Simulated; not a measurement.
# Si_S in MgS (Fm-3m): charge-transition levels and formation energies

Wanted: the transition levels of a substitutional impurity in MgS (Fm-3m), from a cell of 54 host atoms with 1 S taken out and 1 Si put in.

Main program and level: unnamed code; place-levels on PBEsol runs: charge-transition levels and formation energies with image-charge correction and potential alignment at the atomic sites.

In doubt: warnings of the run leave room for a lower electronic state (in some of the runs), so energies may not be the lowest and differences between runs may mislead.

### Step 1. Starting point

The cell holds 54 atoms: 27 Mg, 26 S and 1 Si. Cell: a = 10.992 Å, b = 10.992 Å, c = 10.992 Å, α = 60.0°, β = 60.0°, γ = 60.0°. It derives from MgS (space group Fm-3m). Nearest the centre at fractional (0.500, 0.500, 0.500): Si28 at 0.00 Å, Mg51 at 2.59 Å, Mg47 at 2.59 Å, Mg35 at 2.59 Å, Mg45 at 2.59 Å, Mg29 at 2.59 Å, Mg33 at 2.59 Å, S26 at 3.66 Å.

The host's dielectric constants go in as inputs: 5.53 for the electrons alone, 14.81 with the ions, from a response run on this crystal (DFPT, PBEsol) at that run's own cell.

The cell's shortest repeat is 11.0 Å.

### Step 2. What was run first

A transition level is the Fermi level at which two charge states cost the same, so each charge needs its own total energy, at its own relaxed structure.

Random displacements of about 0.05 Å break the site symmetry at the start, so that the relaxation can reach a distorted minimum if there is one. Forces are taken at one point at (¼, ¼, ¼). The cell holds 2 electrons more than the neutral one, with a uniform background that keeps it neutral on the whole.

The sampling was tested on the host first: at the k-points planned (1x1x1 shifted 0.25 0.25 0.25) its energy lies 0.060 eV an atom from the dense-mesh value, so the final energies take a denser sampling.

One state's input; the others differ in charge, spin, start and seed, and in occupations where the table says so.

File qm2.relax/input.yaml:

```yaml
crystal:
  lattice:
    - [0.0, 7.77285385, 7.77285385]
    - [7.77285385, 0.0, 7.77285385]
    - [7.77285385, 7.77285385, 0.0]
  atoms:
    - { symbol: Mg, position: [0.0, 0.0, 0.0] }
    - { symbol: S, position: [0.16666667, 0.16666667, 0.16666667] }
[... 7 atom lines left out ...]
    - { symbol: S, position: [0.16666667, 0.5, 0.5] }
[... 1 atom line left out ...]
    - { symbol: S, position: [0.16666667, 0.5, 0.83333333] }
[... 3 atom lines left out ...]
    - { symbol: S, position: [0.16666667, 0.83333333, 0.5] }
[... 5 atom lines left out ...]
    - { symbol: S, position: [0.5, 0.16666667, 0.5] }
[... 1 atom line left out ...]
    - { symbol: S, position: [0.5, 0.16666667, 0.83333333] }
[... 1 atom line left out ...]
    - { symbol: S, position: [0.5, 0.5, 0.16666667] }
[... 1 atom line left out ...]
    - { symbol: Si, position: [0.5, 0.5, 0.5] }
    - { symbol: Mg, position: [0.33333333, 0.33333333, 0.66666667] }
    - { symbol: S, position: [0.5, 0.5, 0.83333333] }
[... 1 atom line left out ...]
    - { symbol: S, position: [0.5, 0.83333333, 0.16666667] }
    - { symbol: Mg, position: [0.33333333, 0.66666667, 0.33333333] }
    - { symbol: S, position: [0.5, 0.83333333, 0.5] }
    - { symbol: Mg, position: [0.33333333, 0.66666667, 0.66666667] }
[... 4 atom lines left out ...]
    - { symbol: S, position: [0.83333333, 0.16666667, 0.5] }
[... 3 atom lines left out ...]
    - { symbol: S, position: [0.83333333, 0.5, 0.16666667] }
    - { symbol: Mg, position: [0.66666667, 0.33333333, 0.33333333] }
    - { symbol: S, position: [0.83333333, 0.5, 0.5] }
    - { symbol: Mg, position: [0.66666667, 0.33333333, 0.66666667] }
[... 3 atom lines left out ...]
    - { symbol: Mg, position: [0.66666667, 0.66666667, 0.33333333] }
[... 1 atom line left out ...]
    - { symbol: Mg, position: [0.66666667, 0.66666667, 0.66666667] }
    - { symbol: S, position: [0.83333333, 0.83333333, 0.83333333] }
  host:
    repeats: [3, 3, 3]
    atoms:
      - { symbol: Mg, position: [0.0, 0.0, 0.0] }
      - { symbol: S, position: [0.5, 0.5, 0.5] }
total_charge: -2
basis:
  ecutwfc: 420
  xc_grid: 2
hamiltonian:
  xc: pbesol
kpoints:
  mp_grid: { grid: [1, 1, 1], shift: [0.25, 0.25, 0.25] }
scf:
  occupations: { method: fixed }
  max_iter: 80
output:
  forces: true
  charged_corrections:
    epsilon: 5.53
    static_epsilon: 14.81
    defect_position: [0.5, 0.5, 0.5]
relax:
  f_tol: 0.02
  max_steps: 80
  random_displacement: { amplitude: 0.05, seed: 6957 }
checkpoint:
  write: "../qm2.relax.run"
  compress: false
  write_wavefunctions: true
  write_every: 100000
```

Launch:

```
dft run input.yaml --threads 4 --pin off --max-ram 7536MiB --backend cpu --events-out ev --progress --plain --runs-dir out
```

Defect states can disperse in a cell of this size, so the energy is taken again at a 2×2×2 shifted mesh, on the relaxed structure.

The run of this state that the levels use, under PBEsol:

File qm2.point/input.yaml:

```yaml
crystal:
  checkpoint: "../qm2.relax.run"
  host: checkpoint
total_charge: -2
basis:
  ecutwfc: 420
  xc_grid: 2
hamiltonian:
  xc: pbesol
kpoints:
  mp_grid: { grid: [2, 2, 2], shift: [0.5, 0.5, 0.5] }
scf:
  occupations: { method: fermi_dirac, width: 0.01 }
  max_iter: 80
output:
  forces: true
  eigenvalues: true
  charged_corrections:
    epsilon: 5.53
    static_epsilon: 14.81
    defect_position: [0.5, 0.5, 0.5]
  eigenstates: { localisation: true }
  populations: true
  band_densities: [{ bands: [v1, v1] }, { bands: [c1, c1] }]
  write_density: true
  write_potential: true
  volumetric_format: npy
checkpoint:
  read: "../qm2.relax.run"
  write: "../qm2.point.run"
  compress: false
  write_wavefunctions: false
  write_every: 100000
```

Relaxations under PBEsol at one point at (¼, ¼, ¼); times on 4 threads of Arm Neoverse V2, shared host:

| charge | moment (μB) | occupations | outcome | steps | largest displacement against the far atoms (Å) | time |
| --- | --- | --- | --- | --- | --- | --- |
| −2 | 0 | fixed | converged | 5 | 0.09 | 43 s |
| −1 | 1 | fixed | converged | 5 | 0.09 | 1.9 min |
| 0 | 0 | fixed | converged | 24 | 0.75 | 5.9 min |
| 0 | 2 | fixed | converged | 6 | 0.12 | 2 min |

Single points under PBEsol at a 2×2×2 shifted mesh; times on 4 threads of Arm Neoverse V2, shared host:

| charge | moment (μB) | occupations | outcome | time |
| --- | --- | --- | --- | --- |
| −2 | 0 | fermi-dirac | converged | 80 s |
| −1 | 1 | fermi-dirac | converged | 2.8 min |
| 0 | 0 | fermi-dirac | converged | 85 s |
| 0 | 2 | fermi-dirac | converged | 3.6 min |

Distances (Å) from Si28 to the nearest atoms after relaxation with PBEsol:

| charge | moment (μB) | 1. | 2. | 3. | 4. | 5. | 6. |
| --- | --- | --- | --- | --- | --- | --- | --- |
| −2 | 0 | Mg 2.50 | Mg 2.50 | Mg 2.50 | Mg 2.50 | Mg 2.50 | Mg 2.50 |
| −1 | 1 | Mg 2.57 | Mg 2.57 | Mg 2.57 | Mg 2.57 | Mg 2.60 | Mg 2.60 |
| 0 | 0 | S 2.50 | Mg 2.56 | Mg 2.56 | Mg 2.61 | Mg 2.61 | Mg 2.80 |
| 0 | 2 | Mg 2.67 | Mg 2.67 | Mg 2.67 | Mg 2.67 | Mg 2.67 | Mg 2.67 |

### Step 3. Levels against the band edges, PBEsol

A charged cell interacts with its images and the background, and its potential has another zero than the host's. place-levels removes the first by a point-charge model, screened by the static dielectric constant since the ions have relaxed around the charge, and the second by comparing potentials at atoms far from the defect.

The host is a run of the defect-free crystal in the same cutoffs, grids and k-points, so that basis and sampling errors cancel in part in the differences. The host is run in a cell of 2 atoms on a matching mesh. Its band edges are searched through the zone by a band path, so the gap is smaller than, or equal to, that on the mesh. Chemical potentials are energies per atom of S (S12 rings, Pnnm, not the stable S8 form) and Si (diamond), run with the same functional and cutoff.

File levels.point.yaml:

```yaml
host:
  run: host.point.run
states: [qm2.point.run, qm1_M1.point.run, q0.point.run, q0_M2.point.run]
geometry_from:
  qm2.point.run: qm2.relax.run
  qm1_M1.point.run: qm1_M1.relax.run
  q0.point.run: q0.relax.run
  q0_M2.point.run: q0_M2.relax.run
chemical_potentials:
  S:
    energy: -884.879081
    dataset: "<sha256 of the dataset>"
  Si:
    energy: -621.491642
    dataset: "<sha256 of the dataset>"
epsilon: 5.53
static_epsilon: 14.81
vertical:
  - { from: qm2.point.run, to: qm2.point_neutral.run }
  - { from: qm1_M1.point.run, to: qm1_M1.point_neutral.run }
```

Launch:

```
dft place-levels levels.point.yaml -- --threads 4 --pin off --max-ram 7536MiB
```

Numbers of over 12 decimals in the logs are rounded to 6 here.

What it wrote:

```text
[... repeated set-up lines and file paths are left out, and long positions are rounded to six places ...]
(0/-1) 1.550 eV above the valence edge, 1.177 eV under the conduction edge
(-1/-2) 2.139 eV above the valence edge, 0.588 eV under the conduction edge
formation energy of charge 0: +5.862 eV with the Fermi level at the valence edge
formation energy of charge -1: +7.412 eV with the Fermi level at the valence edge
formation energy of charge -2: +9.551 eV with the Fermi level at the valence edge
vertical -2 to 0: no energy, since no alignment is typed
  the change from vertical[0].from (qm2.point.run) to vertical[0].to (qm2.point_neutral.run): by its potential at epsilon 5.53 it stands at 0.500 0.500 0.500, with an rms radius of about 2.1 Å (1.2 1.2 1.2 Å across the planes of the cell's vectors); [...]
vertical -1 to 0: no energy, since no alignment is typed
  the change from vertical[1].from (qm1_M1.point.run) to vertical[1].to (qm1_M1.point_neutral.run): by its potential at epsilon 5.53 it stands at 0.500 0.500 0.500, with an rms radius of about 2.3 Å (1.2 1.7 1.2 Å across the planes of the cell's vectors); [...]
  edges by pbesol, gap 2.727 eV; the host is sampled to repeats of 21.98 Å
  the defect's cells are sampled to repeats of 21.98 Å, like sampling
  charge 0: +0.000 eV for its dipole among its images, +0.000 omitted
  charge -1: -75320.5063 eV with its correction of +0.157 eV, at epsilon 14.81, aligned at sites: -0.0133 eV, mean over 21 atomic sites at or beyond 5.50 Å from the defect at [0.5000, 0.5000, 0.5000], with +0.000000 for the charge's moments and without [...]
  charge -2: -75311.8892 eV with its correction of +0.608 eV, at epsilon 14.81, aligned at sites: -0.0171 eV, mean over 21 atomic sites at or beyond 5.50 Å from the defect at [0.5000, 0.5000, 0.5000], with +0.000000 for the charge's moments and without [...]
  charge 0: states[2] (q0.point.run) stands 0.288 eV higher, with a moment of 0.00 μB against 2.00
  of states[3] (q0_M2.point.run): its alignment with the host at atomic sites is doubtful: the cell is too small to show whether the defect's potential has decayed: take a larger one
  of states[1] (qm1_M1.point.run): it parts from the run at its places by a charge that spreads by about 1.7 Å along one vector (1.6 Å or more is wide), by its potential at epsilon 5.53, taken for that of held ions (one typed too small widens it), where the [...]
  of states[0] (qm2.point.run): it parts from the run that its charge is read beside by 2 carriers, of which the mean alone is read, by its potential at epsilon 5.53, taken for that of held ions (one typed too small widens it): that is narrow, but one of them [...]
  of states[2] (q0.point.run): its alignment with the host at atomic sites is doubtful: the cell is too small to show whether the defect's potential has decayed: take a larger one; of the run under geometry_from: earlier_solves_read_negative
  of vertical[0].from (qm2.point.run): it parts from the run that its charge is read beside by 2 carriers, of which the mean alone is read, by its potential at epsilon 5.53, taken for that of held ions (one typed too small widens it): that is narrow, but one [...]
  vertical[0].to (qm2.point_neutral.run): levels filled in part (TS 0.019 eV): its energy is of no whole electron's
  of vertical[1].from (qm1_M1.point.run): it parts from the run at its places by a charge that spreads by about 1.7 Å along one vector (1.6 Å or more is wide), by its potential at epsilon 5.53, taken for that of held ions (one typed too small widens it), [...]
  vertical[1].to (qm1_M1.point_neutral.run): levels filled in part (TS 0.004 eV): its energy is of no whole electron's
```

Run time: 0.38 s. Hardware: 4 threads of Arm Neoverse V2, shared host.

Levels between the charges placed, in eV above the valence top:

|  | gap (eV) | (0/−1) | (−1/−2) |
| --- | --- | --- | --- |
| PBEsol | 2.73 | 1.55 | 2.14 |

Corrections by state:

| charge | moment (μB) | image terms and alignment (eV) | band filling (eV) | ε used | over the lowest of its charge, as the program ranks them, band filling apart (eV) |
| --- | --- | --- | --- | --- | --- |
| 0 | 2.0 | 0.000 | - | - | 0.000 |
| −1 | 1.0 | 0.157 | - | 14.81 | 0.000 |
| −2 | 0.0 | 0.608 | - | 14.81 | 0.000 |
| 0 | 0.0 | 0.000 | - | - | 0.288 |

The charged structures listed were also run neutral, and place-levels reads from each pair, by the potential or the spins, how wide the charge is by which they differ; that can be the carrier of either run.

| charge | rms radius (Å) | spread where it is widest against the cell (Å) | wide from (Å) | reading |
| --- | --- | --- | --- | --- |
| −1 | 2.3 | 1.66 | 1.55 | wide |
| −2 | 2.1 | 1.23 | 1.55 | narrow |

The neutral runs of these pairs need not share the spin of the lowest neutral state, and very wide values only mean spread over the cell.

From the program's caveats on the states, each cut to its opening words:

- charge 0 (2 μB), −1 (1 μB), −2, 0: its alignment with the host at atomic sites is doubtful: the cell is too small to show whether the defect's potential has decayed: take a larger one
- charge −1 (1 μB): it parts from the run at its places by a charge that spreads by about 1.7 Å along one vector (1.6 Å or more is wide), by its potential at epsilon 5.53, taken [...]
- charge −2: it parts from the run that its charge is read beside by 2 carriers, of which the mean alone is read, by its potential at epsilon 5.53, taken for that of held [...]

The host's formation energy from the elements is -1.493 eV per atom; it sets how far the chemical potentials can move.

Limit set by the element alone; other compounds of these elements are not counted. Chemical potentials from the elements' reference states: Mg 0.00 eV, S -2.99 eV, Si 0.00 eV. Formation energy by charge state (Mg-rich; gap 2.73 eV):

| charge | at valence top (eV) | at conduction bottom (eV) | correction included (eV) |
| --- | --- | --- | --- |
| 0 | 2.88 | 2.88 | 0.00 |
| −1 | 4.43 | 1.70 | 0.16 |
| −2 | 6.57 | 1.11 | 0.61 |

(Fermi level (eV), lowest formation energy (eV)): (0.00, 2.88), (0.25, 2.88), (0.50, 2.88), (0.74, 2.88), (0.99, 2.88), (1.24, 2.88), (1.49, 2.88), (1.74, 2.69), (1.98, 2.44), (2.23, 2.10), (2.48, 1.61), (2.73, 1.11)

Limit set by the element alone; other compounds of these elements are not counted. Chemical potentials from the elements' reference states: S 0.00 eV, Mg -2.99 eV, Si 0.00 eV. Formation energies (S-rich), with the Fermi level at the valence top and at the conduction bottom (gap 2.73 eV):

| charge | at valence top (eV) | at conduction bottom (eV) | correction included (eV) |
| --- | --- | --- | --- |
| 0 | 5.86 | 5.86 | 0.00 |
| −1 | 7.41 | 4.68 | 0.16 |
| −2 | 9.55 | 4.10 | 0.61 |

(Fermi level (eV), lowest formation energy (eV)): (0.00, 5.86), (0.25, 5.86), (0.50, 5.86), (0.74, 5.86), (0.99, 5.86), (1.24, 5.86), (1.49, 5.86), (1.74, 5.68), (1.98, 5.43), (2.23, 5.09), (2.48, 4.59), (2.73, 4.10)

### Step 4. Outcome

| Property | Result |
| --- | --- |
| gap of the host | 2.73 eV (PBEsol) |
| level (0/minus 1) | 1.55 eV above the valence top |
| level (minus 1/minus 2) | 2.14 eV above the valence top |
| lowest of the charges placed, just above the valence top (0.02 eV) | 0 |
| lowest of the charges placed, just below the conduction bottom (0.02 eV) | −2 |
| lowest formation energy at mid-gap of the charges run, Mg-rich | 2.88 eV |
| lowest formation energy at mid-gap of the charges run, S-rich | 5.86 eV |

Of the charges placed (−2, −1 and 0), the lowest changes at 1.55 eV (0/−1) and 2.14 eV (−1/−2) above the valence top, in a gap of 2.73 eV. Charges above 0 and below −2 were not placed, so these runs say nothing of levels that involve them. States placed: 0 at 2 μB and 0 μB; −1 at 1 μB; −2 at 0 μB. Other spin states or structures, where not listed, weren't placed. Si is taken at its element; compounds, which aren't counted here, bound the chemical potentials and would shift these formation energies. The program doubts the alignment of potentials for at least one state, a sign that the cell is small. What this leaves open: PBEsol makes the gap too small and tends to spread out bound carriers; force components of up to 0.13 eV/Å remain in a run at the final settings.

[Logs are printed without paths, hosts, clocks, repeated set-up lines and the standing remarks that a program may print on its own settings, such as how far it seeks lower states.]

[Hosts, paths, dates, database ids (printed as entryN), source tags and the programs' standing remarks are cut or masked in the printed files.]

[Where a table of states has a column of steps, it counts the stored structures, which are thinned; the runs took as many ionic steps or more.]

[A defect's name tells the site on which it was built; relaxed atoms can leave that site.]

[For some hosts the program warned that the k-mesh of the response run may be too coarse for force constants and the static dielectric constant; such warnings are not shown here.]
